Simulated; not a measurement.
## N_i (6-fold void) (−2) in a 72-atom cell of AlN (P6_3mc)

How does the lattice of AlN (P6_3mc) respond to N_i (6-fold void) at charge −2, and which states lie at the filling edge? The model is a cell of 72 host atoms with 1 N put in.

Method: plane-wave PAW DFT, r2SCAN and PBEsol; relaxation and single points of a defect supercell at fixed charge in a uniform background.

### 1. The structure

The cell holds 73 atoms: 36 Al and 37 N. Its edges and angles: a = 9.320 Å, b = 9.320 Å, c = 9.956 Å, α = 90.0°, β = 90.0°, γ = 120.0°. It derives from AlN (space group P6_3mc). Nearest the centre at fractional (0.768, 0.717, 0.095): N73 at 0.00 Å, N71 at 1.82 Å, Al65 at 1.82 Å, Al62 at 1.82 Å, N60 at 1.82 Å, Al70 at 1.82 Å, N68 at 1.82 Å, N39 at 2.78 Å. The cell carries charge −2.

Structure file:

```xyz
73
Lattice="9.3196 0.0000 0.0000 -4.6598 8.0710 0.0000 0.0000 0.0000 9.9565" Properties=species:S:1:pos:R:3 pbc="T T T"
Al    1.5533    0.8968    2.4852
Al    0.0000    1.7936    4.9743
N     1.5533    0.8968    4.3848
N     0.0000    1.7936    1.8957
Al    1.5533    0.8968    7.4634
Al    0.0000    1.7936    9.9525
N     1.5533    0.8968    9.3631
N     0.0000    1.7936    6.8739
Al    0.0000    3.5871    2.4852
Al   -1.5533    4.4839    4.9743
N     0.0000    3.5871    4.3848
N    -1.5533    4.4839    1.8957
Al    0.0000    3.5871    7.4634
Al   -1.5533    4.4839    9.9525
N     0.0000    3.5871    9.3631
N    -1.5533    4.4839    6.8739
Al   -1.5533    6.2774    2.4852
Al   -3.1065    7.1742    4.9743
N    -1.5533    6.2774    4.3848
N    -3.1065    7.1742    1.8957
Al   -1.5533    6.2774    7.4634
Al   -3.1065    7.1742    9.9525
N    -1.5533    6.2774    9.3631
N    -3.1065    7.1742    6.8739
Al    4.6598    0.8968    2.4852
Al    3.1065    1.7936    4.9743
N     4.6598    0.8968    4.3848
N     3.1065    1.7936    1.8957
Al    4.6598    0.8968    7.4634
Al    3.1065    1.7936    9.9525
N     4.6598    0.8968    9.3631
N     3.1065    1.7936    6.8739
Al    3.1065    3.5871    2.4852
Al    1.5533    4.4839    4.9743
N     3.1065    3.5871    4.3848
N     1.5533    4.4839    1.8957
Al    3.1065    3.5871    7.4634
Al    1.5533    4.4839    9.9525
N     3.1065    3.5871    9.3631
N     1.5533    4.4839    6.8739
Al    1.5533    6.2774    2.4852
Al    0.0000    7.1742    4.9743
N     1.5533    6.2774    4.3848
N     0.0000    7.1742    1.8957
Al    1.5533    6.2774    7.4634
Al    0.0000    7.1742    9.9525
N     1.5533    6.2774    9.3631
N     0.0000    7.1742    6.8739
Al    7.7663    0.8968    2.4852
Al    6.2130    1.7936    4.9743
N     7.7663    0.8968    4.3848
N     6.2130    1.7936    1.8957
Al    7.7663    0.8968    7.4634
Al    6.2130    1.7936    9.9525
N     7.7663    0.8968    9.3631
N     6.2130    1.7936    6.8739
Al    6.2130    3.5871    2.4852
Al    4.6598    4.4839    4.9743
N     6.2130    3.5871    4.3848
N     4.6598    4.4839    1.8957
Al    6.2130    3.5871    7.4634
Al    4.6598    4.4839    9.9525
N     6.2130    3.5871    9.3631
N     4.6598    4.4839    6.8739
Al    4.6598    6.2774    2.4852
Al    3.1065    7.1742    4.9743
N     4.6598    6.2774    4.3848
N     3.1065    7.1742    1.8957
Al    4.6598    6.2774    7.4634
Al    3.1065    7.1742    9.9525
N     4.6598    6.2774    9.3631
N     3.1065    7.1742    6.8739
N     3.8169    5.7908    0.9459
```

The host's dielectric constants go in as inputs: (4.49, 4.49, 4.72) for the electrons alone, (8.15, 8.15, 9.65) with the ions, computed on the host (DFPT, PBEsol, on the r2SCAN cell), and a cell off the functional's own equilibrium shifts the ionic part.

The cell's shortest repeat is 9.3 Å.

Spin is on, and the cell's moment is fixed at 1 μB.

### 2. Relaxing the atoms, r2SCAN

Each atom starts 0.05 Å or so off its site in a random direction: a symmetric start keeps its symmetry, and would miss off-centre moves and Jahn–Teller distortions. Forces are taken at one point at (¼, ¼, ¼). The cell holds 2 electrons more than the neutral one, with a uniform background that keeps it neutral on the whole. The electron count is odd, so at least one spin is unpaired; this run locks the moment at 1 μB.

qm2_M1.relax/input.yaml

```yaml
crystal:
  lattice:
    - [3.10652185, 3.0e-08, 0.0]
    - [-1.55326095, 2.69032682, 0.0]
    - [0.0, 0.0, 4.97823886]
  atoms:
    - { symbol: Al, position: [0.66666667, 0.33333333, 0.49920333] }
    - { symbol: Al, position: [0.33333333, 0.66666667, 0.99920333] }
    - { symbol: "N", position: [0.66666667, 0.33333333, 0.88079667] }
    - { symbol: "N", position: [0.33333333, 0.66666667, 0.38079667] }
  supercell: [3, 3, 2]
  defects:
    - { interstitial: { symbol: "N", position: [0.768304, 0.717485, 0.095] } }
total_charge: -2
basis:
  ecutwfc: 500
  xc_grid: 2
hamiltonian:
  xc: r2scan
  pseudopotentials: { kind: paw, paw: { folder: soft_1 } }
kpoints:
  mp_grid: { grid: [1, 1, 1], shift: [0.25, 0.25, 0.25] }
magnetization:
  spin_polarized: true
  initial_magnetization: 1
  spin_locking: { lock_magnetization: hard }
scf:
  occupations: { method: fixed }
  max_iter: 80
output:
  forces: true
  charged_corrections: { epsilon: [4.49, 4.49, 4.72], static_epsilon: [8.15, 8.15, 9.65] }
relax:
  f_tol: 0.02
  max_steps: 80
  random_displacement: { amplitude: 0.05, seed: 4079 }
checkpoint:
  write: "../qm2_M1.relax.run"
  compress: false
  write_wavefunctions: true
  write_every: 100000
```

Launch:

```
$ dft run input.yaml --threads 4 --pin off --max-ram 15073MiB --backend cpu --events-out ev --progress --plain --runs-dir out
```

Numbers of over 12 decimals in the logs are rounded to 6 here.

The program printed:

```text
[... repeated set-up lines and file paths are left out, and long positions are rounded to six places ...]
Warning: This run holds its total moment fixed (magnetization.spin_locking.lock_magnetization: hard) and mixes its density by anderson or broyden (scf.mixing.algorithm, typed or taken by auto). [...]
Engine: dft, aarch64-unknown-linux-gnu
Pseudopotentials: kind: paw
Pseudopotential: Al, paw, valence charge 3, recommended cutoff 500 eV (meta_gga), soft_1/Al.paw
Pseudopotential: N, paw, valence charge 5, recommended cutoff 500 eV (meta_gga), soft_1/N.paw
Functional definition: r2SCAN
  parameter k0 = 0.174
  parameter k1 = 0.065
  parameter a1 = 4.9479
  exchange = r2scan_x(k0 = k0, k1 = k1, a1 = a1)
  correlation = r2scan_c
Crystal: 73 atoms, lattice volume = 748.907 Å³
Basis set: ecut = 500 eV, 18913 PW (Γ), exchange–correlation on 144×144×150 points (8 copies of the dense FFT grid, shifted against one another)
Bands: 221, of which v1, the nominal top of the filled ones, is band 148 counted from 1 (147 counted from 0)
Symmetry: 1 space group operations
k-points: 1
Non-local potential: Al, projectors of the file, l = 0: 2, l = 1: 2, l = 2: 1
Non-local potential: N, projectors of the file, l = 0: 2, l = 1: 2, l = 2: 1
PAW form: soft (Blöchl's): semilocal exchange-correlation on the pseudo side does not see the compensation charge
PAW frozen core: Al, regenerated for the run's functional (the file was generated under x = pbe(κ = 0.804, μ = 0.219515), c = pbe(β = 0.066725))
PAW frozen core: N, regenerated for the run's functional (the file was generated under x = pbe(κ = 0.804, μ = 0.219515), c = pbe(β = 0.066725))
PAW one-centre angular grid: Al, 302 points (default); XC on 160 Gauss nodes
PAW one-centre angular grid: N, 302 points (default); XC on 160 Gauss nodes
Initial density: superposition of atomic densities (chi_scale 0.1, normalization cell, long waves kept (reshape's long-wave potential 0.20 eV rms))
Starting moments: Σ|m| = 1 μB on 73 of 73 sites
Initial wavefunctions: pseudopotential atomic-orbital guess
Functional: x = r2scan, c = r2scan; τ floored in thin density (d = 2e-4 eV/Å³)
SCF iter   1: F=—  HF=-33808.567704 eV  |F-HF|=—  |Δ(HF+E_count)|=         —  Δρ=6.62e-2 (↑6.62e-2 ↓6.50e-2)  dr2=1.59e2  dr2_τ=4.91e0  dr2_m=3.95e-1  M=1.000 μB ∫|m|=1.012 μB  β_m=1.20  ethr=3.10e-3  ⟨swp⟩=6.0  Hψ=1512  notcnv=0  defer=136
preconditioner: auto → Resta (q_TF=auto, 2.336 Å⁻¹)  ε∞=3.3  [insulator: Δε(μ)=0.697 eV  Ē_g=15.208 eV  n_scr=162 (ndim 8)  ℏωp=23.3 eV  f_vac=0.000  ε∞_Penn≈3.3]
spin=Collinear: Resta preconditioning applied to the charge; magnetization (m = ρ↑ − ρ↓) channel mixes plain (no charge-response kernel on spin).
SCF iter   2: F=—  HF=-33778.942444 eV  |F-HF|=—  |Δ(HF+E_count)|=    2.96e1  Δρ=3.41e-2 (↑3.41e-2 ↓3.41e-2)  dr2=4.26e1  dr2_τ=3.63e-1  dr2_m=1.07e-2  M=1.000 μB ∫|m|=1.124 μB  β_m=1.20  ethr=3.10e-3  ⟨swp⟩=3.0  Hψ=770  notcnv=0  defer=141  κ⁻¹=1.0e0(r=1)
SCF iter   3: F=—  HF=-33775.565082 eV  |F-HF|=—  |Δ(HF+E_count)|=    3.38e0  Δρ=1.77e-2 (↑1.77e-2 ↓1.76e-2)  dr2=6.23e0  dr2_τ=6.03e-2  dr2_m=1.19e-2  M=1.000 μB ∫|m|=1.214 μB  β_m=1.20  ethr=3.10e-3  ⟨swp⟩=2.0  Hψ=764  notcnv=0  defer=139  κ⁻¹=6.3e-2(r=2)
SCF iter   4: F=—  HF=-33776.082692 eV  |F-HF|=—  |Δ(HF+E_count)|=   5.18e-1  Δρ=1.19e-2 (↑1.18e-2 ↓1.19e-2)  dr2=2.31e0  dr2_τ=3.74e-2  dr2_m=3.42e-3  M=1.000 μB ∫|m|=1.222 μB  β_m=1.20  ethr=2.11e-3  ⟨swp⟩=2.0  Hψ=430  notcnv=0  defer=142  κ⁻¹=2.3e-2(r=3)
SCF iter   5: F=—  HF=-33776.228978 eV  |F-HF|=—  |Δ(HF+E_count)|=   1.46e-1  Δρ=6.22e-3 (↑6.22e-3 ↓6.18e-3)  dr2=5.83e-1  dr2_τ=1.01e-2  dr2_m=2.42e-4  M=1.000 μB ∫|m|=1.214 μB  β_m=1.20  ethr=7.83e-4  ⟨swp⟩=2.0  Hψ=462  notcnv=0  defer=143  κ⁻¹=4.5e-3(r=4)
SCF iter   6: F=—  HF=-33776.282003 eV  |F-HF|=—  |Δ(HF+E_count)|=   5.30e-2  Δρ=1.00e-3 (↑9.31e-4 ↓1.00e-3)  dr2=1.50e-2  dr2_τ=3.32e-4  dr2_m=1.19e-4  M=1.000 μB ∫|m|=1.217 μB  β_m=1.20  ethr=1.97e-4  ⟨swp⟩=3.0  Hψ=537  notcnv=0  defer=143  κ⁻¹=2.5e-4(r=5)
SCF iter   7: F=—  HF=-33776.285544 eV  |F-HF|=—  |Δ(HF+E_count)|=   3.54e-3  Δρ=6.66e-4 (↑6.66e-4 ↓6.64e-4)  dr2=6.30e-3  dr2_τ=1.21e-4  dr2_m=3.76e-6  M=1.000 μB ∫|m|=1.220 μB  β_m=1.20  ethr=5.08e-6  ⟨swp⟩=2.0  Hψ=463  notcnv=0  defer=143  κ⁻¹=1.9e-5(r=6)
SCF iter   8: F=—  HF=-33776.286046 eV  |F-HF|=—  |Δ(HF+E_count)|=   5.02e-4  Δρ=1.61e-4 (↑1.60e-4 ↓1.61e-4)  dr2=4.81e-4  dr2_τ=6.88e-6  dr2_m=1.16e-5  M=1.000 μB ∫|m|=1.222 μB  β_m=1.20  ethr=2.14e-6  ⟨swp⟩=2.0  Hψ=705  notcnv=0  defer=143  κ⁻¹=1.9e-6(r=7)
SCF iter   9: F=—  HF=-33776.286242 eV  |F-HF|=—  |Δ(HF+E_count)|=   1.96e-4  Δρ=6.61e-5 (↑6.61e-5 ↓6.19e-5)  dr2=1.05e-4  dr2_τ=1.03e-6  dr2_m=1.60e-6  M=1.000 μB ∫|m|=1.220 μB  β_m=1.20  ethr=1.63e-7  ⟨swp⟩=2.0  Hψ=604  notcnv=0  defer=143  κ⁻¹=7.6e-7(r=8)
SCF iter  10: F=—  HF=-33776.286244 eV  |F-HF|=—  |Δ(HF+E_count)|=   2.00e-6  Δρ=3.30e-5 (↑3.30e-5 ↓3.24e-5)  dr2=2.32e-5  dr2_τ=3.32e-7  dr2_m=2.99e-7  M=1.000 μB ∫|m|=1.220 μB  β_m=1.20  ethr=3.55e-8  ⟨swp⟩=2.5  Hψ=605  notcnv=0  defer=143  κ⁻¹=4.8e-7(r=8)
SCF iter  11: F=-33776.286237 eV  HF=-33776.286238 eV  |F-HF|=7.70e-7  |Δ(HF+E_count)|=   6.48e-6  Δρ=1.45e-5 (↑1.45e-5 ↓1.41e-5)  dr2=2.99e-6  dr2_τ=9.05e-8  dr2_m=9.09e-8  M=1.000 μB ∫|m|=1.220 μB  ethr=3.39e-9  ⟨swp⟩=4.0  Hψ=1043  notcnv=0
SCF 1 converged in 11 iterations: F = -33776.286237 eV  dr2 = 2.99e-6
  greatest PAW one-centre occupation: 0.875 electrons in one spin orbital (limit 2), on the N atom at site 72 (counted from 0), in its partial waves of l = 0
relax step   1: F+E_penalty+E_count = -33776.28623686 eV  Δ(F+E_penalty+E_count) = +0.000e0 eV  max|allowed force component| = 7.894e0 eV/Å  Δτ_max = 0.0000 Å  (11 SCF iters, dr2 threshold 1.00e-5 eV, accepted)
[... the SCF cycles and remarks between the steps are left out from here to the last step ...]
relax step   2: F+E_penalty+E_count = -33782.16017873 eV  Δ(F+E_penalty+E_count) = -5.874e0 eV  max|allowed force component| = 4.386e0 eV/Å  Δτ_max = 0.1902 Å  (8 SCF iters, dr2 threshold 1.00e-4 eV, accepted)
relax step   3: F+E_penalty+E_count = -33784.65486867 eV  Δ(F+E_penalty+E_count) = -2.495e0 eV  max|allowed force component| = 1.650e0 eV/Å  Δτ_max = 0.1949 Å  (7 SCF iters, dr2 threshold 1.00e-4 eV, accepted)
relax step   4: F+E_penalty+E_count = -33785.19803142 eV  Δ(F+E_penalty+E_count) = -5.432e-1 eV  max|allowed force component| = 9.833e-1 eV/Å  Δτ_max = 0.2000 Å  (8 SCF iters, dr2 threshold 1.00e-4 eV, accepted)
[...]
SCF iter   2: F=—  HF=-33785.323688 eV  |F-HF|=—  |Δ(HF+E_count)|=   1.12e-5  Δρ=5.35e-5 (↑5.23e-5 ↓5.35e-5)  dr2=7.70e-5  dr2_τ=2.61e-7  dr2_m=2.46e-7  M=1.000 μB ∫|m|=1.169 μB  β_m=1.20  ethr=4.84e-8  ⟨swp⟩=2.0  Hψ=751  notcnv=0  defer=137  κ⁻¹=1.0e0(r=1)
SCF iter   3: F=—  HF=-33785.323152 eV  |F-HF|=—  |Δ(HF+E_count)|=   5.36e-4  Δρ=3.03e-5 (↑3.00e-5 ↓3.03e-5)  dr2=2.39e-5  dr2_τ=1.11e-7  dr2_m=4.77e-8  M=1.000 μB ∫|m|=1.169 μB  β_m=1.20  ethr=2.61e-8  ⟨swp⟩=2.0  Hψ=419  notcnv=0  defer=137  κ⁻¹=1.1e-1(r=2)
SCF iter   4: F=—  HF=-33785.323149 eV  |F-HF|=—  |Δ(HF+E_count)|=   3.14e-6  Δρ=1.03e-5 (↑1.03e-5 ↓9.21e-6)  dr2=1.78e-6  dr2_τ=1.76e-8  dr2_m=3.01e-8  M=1.000 μB ∫|m|=1.169 μB  β_m=1.20  ethr=8.09e-9  ⟨swp⟩=2.0  Hψ=534  notcnv=0  defer=137  κ⁻¹=5.5e-3(r=3)
SCF iter   5: F=—  HF=-33785.323149 eV  |F-HF|=—  |Δ(HF+E_count)|=   1.87e-7  Δρ=5.06e-6 (↑5.06e-6 ↓4.96e-6)  dr2=4.25e-7  dr2_τ=4.41e-9  dr2_m=9.84e-9  M=1.000 μB ∫|m|=1.169 μB  β_m=1.20  ethr=6.02e-10  ⟨swp⟩=2.0  Hψ=559  notcnv=0  defer=137  κ⁻¹=2.3e-3(r=4)
SCF iter   6: F=—  HF=-33785.323149 eV  |F-HF|=—  |Δ(HF+E_count)|=   9.74e-8  Δρ=2.53e-6 (↑2.50e-6 ↓2.53e-6)  dr2=1.10e-7  dr2_τ=1.15e-9  dr2_m=9.22e-10  M=1.000 μB ∫|m|=1.169 μB  β_m=1.20  ethr=1.44e-10  ⟨swp⟩=2.0  Hψ=528  notcnv=0  defer=137  κ⁻¹=3.2e-4(r=5)
SCF iter   7: F=-33785.323149 eV  HF=-33785.323149 eV  |F-HF|=5.89e-9  |Δ(HF+E_count)|=   3.22e-8  Δρ=7.80e-7 (↑7.80e-7 ↓7.25e-7)  dr2=9.10e-9  dr2_τ=1.58e-10  dr2_m=3.03e-10  M=1.000 μB ∫|m|=1.169 μB  ethr=3.39e-11  ⟨swp⟩=3.0  Hψ=1034  notcnv=0
SCF 11 converged in 7 iterations: F = -33785.323149 eV  dr2 = 9.10e-9
relax step  11: F+E_penalty+E_count = -33785.32314918 eV  Δ(F+E_penalty+E_count) = -2.417e-4 eV  max|allowed force component| = 3.379e-3 eV/Å  Δτ_max = 0.0026 Å  (7 SCF iters, accepted)
NSCF: frozen V_eff on 1 k-points
the band table was solved once a step of the walk had ended and its energy, with any forces and stress, was formed, with the checks that follow a solve (2377 applications of the Hamiltonian). They found nothing against the state; [...]
iter 1 solved again at ethr=3.09e-12 eV; its pass at ethr=3.10e-3 eV (dr2=9.11e-9 eV) is discarded
SCF iter   1: F=—  HF=-33785.323149 eV  |F-HF|=—  |Δ(HF+E_count)|=         —  Δρ=7.80e-7 (↑7.80e-7 ↓7.25e-7)  dr2=9.09e-9  dr2_τ=1.58e-10  dr2_m=3.02e-10  M=1.000 μB ∫|m|=1.169 μB  β_m=1.20  ethr=3.09e-12  ⟨swp⟩=1.0  Hψ=1234  notcnv=0
SCF iter   2: F=-33785.323149 eV  HF=-33785.323149 eV  |F-HF|=3.30e-9  |Δ(HF+E_count)|=   3.69e-9  Δρ=5.34e-7 (↑5.30e-7 ↓5.34e-7)  dr2=4.99e-9  dr2_τ=5.61e-11  dr2_m=1.48e-11  M=1.000 μB ∫|m|=1.169 μB  ethr=3.08e-12  ⟨swp⟩=2.0  Hψ=745  notcnv=0
SCF 12 converged in 2 iterations: F = -33785.323149 eV  dr2 = 4.99e-9
NSCF: frozen V_eff on 1 k-points
the band table was solved once a step of the walk had ended and its energy, with any forces and stress, was formed, with the checks that follow a solve (1611 applications of the Hamiltonian). They found nothing against the state; [...]
SCF converged after 2 iterations
Stability not checked: this state was not tested for a lower state beside it, because the mixer in use, unlike msr1, does not test its closes by its own steps (another_mixer; see scf.mixing.algorithm and scf.lower_state_search)
Magnetization: 1.0000 μB (148.0000 up, 147.0000 down)
Absolute magnetization: 1.1720 μB (∫|ρ↑−ρ↓|, with the PAW one-centre terms)
Spin contamination: 0.0061 ħ² per cell (⟨S²⟩ above its minimum at these occupations)
Per-site moments (μB) at R_I (Å): [(-3.10278149034074e-5, 0.773653), (2.935695988658519e-6, 0.767785), (0.000314448, 0.779420), [... 70 left out ...]
Free energy (F): -33785.323149 eV
Harris-Foulkes:  -33785.323149 eV  (|F-HF|=3.30e-9)
Internal energy: -33785.323149 eV  (E = F + TS)
E sigma→0 (E₀):  -33785.323149 eV
Fermi energy:    8.766991 (↑ 8.754093, ↓ 8.766991) eV
--- Per-component energies (eV) ---
  E_band       = 466.264741
  E_kinetic    = 5859.070928
  E_local      = -7803.736611  (includes V_loc(G=0)·N_el)
  E_nonlocal   = 1613.579366
  E_hartree    = 2919.558868
  E_xc         = -3551.105606
  E_vxc        = -4363.202510  (∫ρ·V_xc dr)
  E_paw        = -21913.402909  (= ΣΔE_a)
  E_vpaw       = -911.604862  (= ΣTr[D̂ρ^β])
  E_aug_tail   = 0.000364  (compensation charges beyond the density's cutoff)
  E_vtau       = 233.040333  (kinetic-family band-sum trace: ∫τ·v_τ [+ j·A + Jᵃ·Aᵃ] dr)
  E_ewald      = -10906.029759
  E_core_change = -3.257789  (= ΣΔE_core)
  E_smearing   = -0.000000  (= −TS)
  E_closure    = 0.000000  (closes the sum)
  E_deformation_potential = -34.775638  (in the stress; not in F)
  Σ components = -33785.323149   (vs F -33785.323149, Δ=0.00e0)
--- Forces (eV/Å), atoms counted from 1 ---
  atom   1  Al     0.00080127     0.00026234     0.00143779
  atom   2  Al    -0.00046952    -0.00009075    -0.00032151
  [... 30 atoms left out ...]
  atom  33  Al     0.00060886     0.00025104     0.00156316
  [... 5 atoms left out ...]
  atom  39  N     -0.00052686    -0.00144984     0.00211830
  [... 7 atoms left out ...]
  atom  47  N     -0.00188389     0.00038772     0.00102172
  [... 12 atoms left out ...]
  atom  60  N     -0.00268227    -0.00017885    -0.00005513
  [... 1 atom left out ...]
  atom  62  Al    -0.00103379     0.00015895     0.00137296
  [... 2 atoms left out ...]
  atom  65  Al    -0.00172514    -0.00090183     0.00035375
  [... 2 atoms left out ...]
  atom  68  N     -0.00186970    -0.00090457     0.00023812
  [... 1 atom left out ...]
  atom  70  Al    -0.00044026     0.00086465     0.00127315
  atom  71  N      0.00039047    -0.00059441    -0.00147949
  [... 1 atom left out ...]
  atom  73  N      0.00108030    -0.00020280     0.00116347
  max |Σ_I F_I| component: 3.87e-2 eV/Å
--- Charged-cell corrections in eV (Makov–Payne, q = -2.000 e, ε = [8.150, 8.150, 9.650]) ---
  F (periodic)     = -33785.323149  (uncorrected; the corrections below are reported, never added to it)
  E_corr1          = +1.051110  (monopole, q²α_M/2ε̄L, of the cell on which ε is isotropic)
  F Makov-Payne    = -33784.272039  (F + E_corr1; no measured alignment; for a localised charge, not one spread in a band: unchecked)
  no potential alignment in this run, which stands beside a crystal: run the host's input off dft write-host-input, and read the two finished runs by dft place-levels (neither reads a slab, a wire or a sheet, whose cell leaves a vacuum)
--- Band table (eV) ---
  k-point 0 ↑: bands = ["-8.8223", "-8.5402", "-8.4627", "-8.3211", [... 213 left out ...] "18.1016", "18.1783", "18.5270", "18.6107"]
  k-point 0 ↓: bands = ["-8.7629", "-8.4622", "-8.3944", "-8.2927", [... 213 left out ...] "18.1257", "18.1990", "18.5392", "18.6185"]
--- Relaxed structure (11 steps of the walk, 10 accepted, 0 SCFs on fresh bases) ---
  F+E_penalty+E_count = -33785.32314918 eV   max|allowed force component| = 3.379e-3 eV/Å
  atoms:
    - { symbol: Al, position: [0.217141, 0.107149, 0.247161] }
    - { symbol: Al, position: [0.114692, 0.225018, 0.503810] }
    [... 30 atoms left out ...]
    - { symbol: Al, position: [0.557111, 0.441948, 0.250920] }
    [... 5 atoms left out ...]
    - { symbol: N, position: [0.551780, 0.429304, 0.928579] }
    [... 7 atoms left out ...]
    - { symbol: N, position: [0.551709, 0.789758, 0.928753] }
    [... 12 atoms left out ...]
    - { symbol: N, position: [0.780053, 0.531449, 0.210938] }
    [... 1 atom left out ...]
    - { symbol: Al, position: [0.772943, 0.553043, 1.006658] }
    [... 2 atoms left out ...]
    - { symbol: Al, position: [0.865126, 0.765927, 0.232299] }
    [... 2 atoms left out ...]
    - { symbol: N, position: [0.780228, 0.914991, 0.211724] }
    [... 1 atom left out ...]
    - { symbol: Al, position: [0.773118, 0.886893, 1.006358] }
    - { symbol: N, position: [0.902556, 0.785030, 0.923501] }
    [... 1 atom left out ...]
    - { symbol: N, position: [0.700837, 0.684191, 0.077021] }
```

Wall time 5.2 min (4 threads of Arm Neoverse V1, shared host); peak memory 2.7 GiB.

Step by step:

```
step  energy less that of the first step (eV)  largest force component (eV/Å)
   1                                   0.0000                          7.8938
   2                                  -5.8739                          4.3857
   3                                  -8.3686                          1.6496
   4                                  -8.9118                          0.9833
   5                                  -8.9904                          0.6048
   6                                  -9.0110                          0.3817
   7                                  -9.0224                          0.2133
   8                                  -9.0359                          0.0592
   9                                  -9.0367                          0.0377
  10                                  -9.0367                          0.0349
  11                                  -9.0369                          0.0034
```

Relaxation step 10 was tried and not accepted.

The atoms that moved most (Å, from the sites as typed, ahead of the random displacement, the mean shift of all atoms taken out):

```
atom      dx      dy      dz  length
 N73  -0.474  -0.271  -0.176   0.574
 N68  -0.099   0.209   0.215   0.316
 N60   0.133  -0.196   0.207   0.315
Al38   0.244   0.142   0.054   0.287
Al65  -0.167  -0.098  -0.169   0.257
 N71   0.093   0.057  -0.165   0.198
 N47  -0.092   0.095  -0.113   0.174
 N39   0.035  -0.124  -0.115   0.173
```

The largest force component ends at 0.0034 eV/Å, within the tolerance of 0.02 eV/Å. The energy fell by 9.04 eV, counted from the randomly displaced start.

Neighbours of N73 at the end:

```
atom  distance (Å)
Al70         1.801
Al62         1.805
Al38         1.926
Al65         2.037
 N71         2.233
 N68         2.320
 N60         2.324
 N36         2.417
```

(Part 1 of 2 ends here.)

[Logs are printed without paths, hosts, clocks, repeated set-up lines and the standing remarks that a program may print on its own settings, such as how far it seeks lower states.]

[Hosts, paths, dates, database ids (printed as entryN), source tags and the programs' standing remarks are cut or masked in the printed files.]

[A defect's name tells the site on which it was built; relaxed atoms can leave that site.]

[For some hosts the program warned that the k-mesh of the response run may be too coarse for force constants and the static dielectric constant; such warnings are not shown here.]
